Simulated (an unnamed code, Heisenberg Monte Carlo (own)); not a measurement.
## CsReF6: the spin model worked by hand

The couplings of CsReF6 come from one DFT run. What ordering temperature do they give in mean field, and can the program's values be reproduced by hand?

Program: the unnamed code. Level of theory: LDA; plane-wave spin-polarised DFT, collinear, default PAW files, exchange couplings from one run's states. Results are calculated unless marked as measured.

In doubt: couplings from runs with rigid moments are approximate, which bears on exchange couplings and what follows from them; warnings of the run leave room for a lower electronic state (unnamed code), so energies may not be the lowest and differences between runs may mislead.

**1. The structure**

The structure is trigonal, space group R-3 (No. 148). Conventional cell: a = 7.853 Å, b = 7.853 Å, c = 8.140 Å, α = 90.00°, β = 90.00°, γ = 120.00°. Nearest to Cs lie 12 F at 3.11 to 3.34 Å. Re has 6 F at 1.86 Å nearest. Nearest to F lie 1 Re at 1.86 Å and 2 Cs at 3.11 to 3.34 Å. Farther neighbours and most contacts between anions are not listed.

**2. Given**

Input file input.yaml:

```yaml
crystal:
  lattice:
    - [3.9265, 2.266965832, 2.7133333333]
    - [-3.9265, 2.266965832, 2.7133333333]
    - [0.0, -4.5339316639, 2.7133333333]
  atoms:
    - { symbol: Cs, position: [0.5, 0.5, 0.5] }
    - { symbol: Re, position: [0.0, 0.0, 0.0], spin: 0.8 }
    - { symbol: F, position: [0.1926, 0.9201, 0.2905] }
    - { symbol: F, position: [0.2905, 0.1926, 0.9201] }
    - { symbol: F, position: [0.9201, 0.2905, 0.1926] }
    - { symbol: F, position: [0.8074, 0.0799, 0.7095] }
    - { symbol: F, position: [0.7095, 0.8074, 0.0799] }
    - { symbol: F, position: [0.0799, 0.7095, 0.8074] }
magnetization:
  spin_polarized: true
kpoints:
  mp_grid: { grid: [6, 6, 6] }
  band_path:
    path:
      - [0.0, 0.0, 0.0]
      - [0.5, 0.0, 0.0]
      - [0.5, -0.5, 0.5]
      - [0.4054286078, -0.5945713922, 0.4054286078]
      - [0.4054286078, 0.4054286078, 0.4054286078]
      - [0.0, 0.0, 0.0]
      - [0.5, -0.5, 0.0]
    npoints: 11
hamiltonian:
  xc: lda
scf:
  occupations: { method: fermi_dirac, width: 0.05 }
  lower_state_search: "off"
output:
  write_bands: true
  eigenstates:
    nscf_kmesh: { grid: [8, 8, 8] }
    top_band: c66
    exchange_couplings: { magnetic: [{ species: Re }] }
checkpoint:
  read: ground.run
```

Run with:

```bash
$ dft run input.yaml --threads 4 --pin off --max-ram 8192MiB --backend cpu --events-out ev --progress --plain --runs-dir out
```

Numbers of over 12 decimals in the logs are rounded to 6 here.

The log of the run:

```text
[...]
k-point 0 ↑: bands = [... 29 lower, -0.2660, -0.2660, -0.0163, 4.4457, 4.4457, 4.5461, 7.9399, 9.0143, ... 5 higher]
  k-point 1 ↑: bands = [... 29 lower, -0.2198, -0.1952, -0.0128, 4.4500, 4.4687, 4.5457, 8.2198, 9.0822, ... 5 higher]
  k-point 2 ↑: bands = [... 29 lower, -0.1607, -0.1141, -0.0185, 4.4558, 4.5120, 4.5466, 8.9243, 9.2491, ... 5 higher]
  k-point 39 ↓: bands = [... 29 lower, -0.0139, 0.0843, 0.0843, 5.3291, 5.4291, 5.4291, 9.6942, 9.6942, ... 5 higher]
[key lines of the parts left out:]
SCF converged after 3 iterations
Magnetization: 2.0000 μB (34.0000 up, 32.0000 down)
Free energy (F): -20877.257543 eV
Fermi energy:    4.532992 eV
```

Wall time 7.4 min (4 threads of Arm Neoverse V1, shared host); peak memory 2.4 GiB; 29 min of CPU time.

This run about the ferromagnetic state, at constrained moments, gave the couplings below. The convention is E = −Σ J_ij e_i·e_j over ordered pairs of unit vectors, so every pair counts twice and J > 0 favours parallel moments. The Re atoms that carry the moments see the same couplings, so one of them stands for all; s is +1 for neighbours whose moment is parallel in this state and −1 for opposed ones.

```tsv
distance (Å)	neighbours z	s	J (meV)
5.28	6	+1	0.546
7.07	6	+1	0.0293
7.85	6	+1	0.00576
8.14	2	+1	0.0206
```

Shells beyond 8.14 Å are left out: from this cut on the running sum stays, over the next shells, within 2.5 % of the sum out to 11.3 Å, so closeness to the program's value is partly built in; the exercise shows the formula.

**3. The molecular field**

Replace the neighbours of one spin by their thermal mean, ⟨e_j⟩ = s_j m ẑ. Since each pair enters the energy twice, the spin feels E = −h e_z with h = 2 J₀ m and J₀ = Σ z s J. A classical unit vector in this field has m = L(h/k_BT), and the Langevin function starts as L(x) ≈ x/3. A solution with m ≠ 0 first appears where 2 J₀/(3 k_BT) = 1.

| distance (Å) | z × s × J | term (meV) | running J₀ (meV) | 2 J₀/3k_B (K) |
| --- | --- | --- | --- | --- |
| 5.28 | 6 × (+1) × (0.546) | 3.28 | 3.28 | 25.3 |
| 7.07 | 6 × (+1) × (0.0293) | 0.176 | 3.45 | 26.7 |
| 7.85 | 6 × (+1) × (0.00576) | 0.0346 | 3.49 | 27.0 |
| 8.14 | 2 × (+1) × (0.0206) | 0.0412 | 3.53 | 27.3 |

With k_B = 0.08617 meV/K: T = 2 × 3.528 / (3 × 0.08617) = 27.3 K. The program, summing all shells, gives 27.7 K.

**4. A magnon energy**

A small precession e_i ∝ exp(iq·R_i) about the ferromagnet obeys ħω(q) = (2g/μ)[J(0) − J(q)], without damping, with g = 2, μ = 2.003 the moment in Bohr magnetons that a rotation carries, and J(q) = Σ J cos(q·R). At the point T, q = (0.500, -0.500, 0.500) in fractions of the reciprocal vectors:

| distance (Å) | z | Σ cos(q·R) | (z − Σ cos) × J (meV) |
| --- | --- | --- | --- |
| 5.28 | 6 | -6.00 | 6.55 |
| 7.07 | 6 | 6.00 | 0 |
| 7.85 | 6 | 6.00 | 0 |
| 8.14 | 2 | -2.00 | 0.0824 |

The sum is 6.63 meV, so ħω = 4 × 6.634 / 2.003 = 13.3 meV. The program's branch has 13.6 meV there.

**5. Spin-wave stiffness**

For small q, 1 − cos(q·R) ≈ (q·R)²/2, and the mean over directions gives q²R²/6. So ħω = D q² with D = (4/μ) Σ z J R²/6 = 35.0 meV Å² from the listed shells; the program's fit gives 36.3 meV Å². The two agree.

**6. Energies of other orders**

The energy of a collinear order is −Σ z s J a spin, with the signs s of that order. Summed by program over every pair out to 11.3 Å, against the free energies of self-consistent runs at a smearing of 0.05 eV (meV a magnetic atom, above «ferro +»; q in fractions of the reciprocal vectors of the smallest cell):

| typed order | from the couplings | self-consistent | largest moment (μB) |
| --- | --- | --- | --- |
| antiferro q=(0,0,1/2) +− | 2.70 | 2.71 | 0.84 |
| antiferro q=(0,1/2,1/2) +− | 4.64 | 4.69 | 0.84 |
| antiferro q=(1/2,1/2,1/2) +− | 6.78 | 6.88 | 0.84 |

**7. Summary of results**

```yaml
j0_from_the_table: 3.53 meV
mean_field_temperature_by_hand: 27.3 K
mean_field_temperature_of_the_program: 27.7 K
magnon_at_t_by_hand_and_by_the_program: 13.3 and 13.6 meV
spin_wave_stiffness_by_hand_and_by_the_program: 35.0 and 36.3 meV Å²
```

**Reading.** The table gives J₀ = 3.53 meV and a mean-field temperature of 27.3 K, 1.6 % from the program's value. Summed by distance, the neighbours at 5.28 Å support the order most, with 3.28 meV. The couplings miss the energies of the other orders by up to 1 %; leaving out the last 1 Å of pairs moves the sums by under 0.01 meV. Fluctuations lower the estimate: 19.2 K by Tyablikov, 19.6 K by Monte Carlo (own code), smoothed heat-capacity peak and 21.7 K by its susceptibility peak, against 27.7 K in mean field.

**Limits.** In sibling runs with other settings (the kind of rotation and the Hubbard U; 1 of 6 at rigid moments) the mean-field temperature, where this order stays the lowest by its couplings, runs from 23.9 to 34.9 K. This exercise is set only for crystals whose listed pairs give the program's mean-field value within 4 %, so that agreement is no test of the method. Temperatures are for classical spins of fixed length. The cell is a database entry; whether it is the phase that this substance takes at low temperature was not checked, so the results belong to this structure alone. Left out of this account: 1 Monte Carlo run that failed a check (kept pairs that miss the full mean field or do not join the spins in all directions, a cold end out of equilibrium, or a doubtful anisotropy). The self-consistent state leaves out spin–orbit coupling, though moments sit on 4d or 5d atoms. The program's own search for lower states was off in the run that this rests on.

[Logs and program files are shortened in this print: banners, set-up blocks, solver, clock and traceback lines can be left out without a mark of their own.]

[Logs are printed without paths, hosts, clocks, repeated set-up lines and the standing remarks that a program may print on its own settings, such as how far it seeks lower states.]

[Hosts, paths, dates, database ids (printed as entryN), source tags and the programs' standing remarks are cut or masked in the printed files.]

[Where a cell is said to come from a database of computed structures, the database is the Materials Project.]
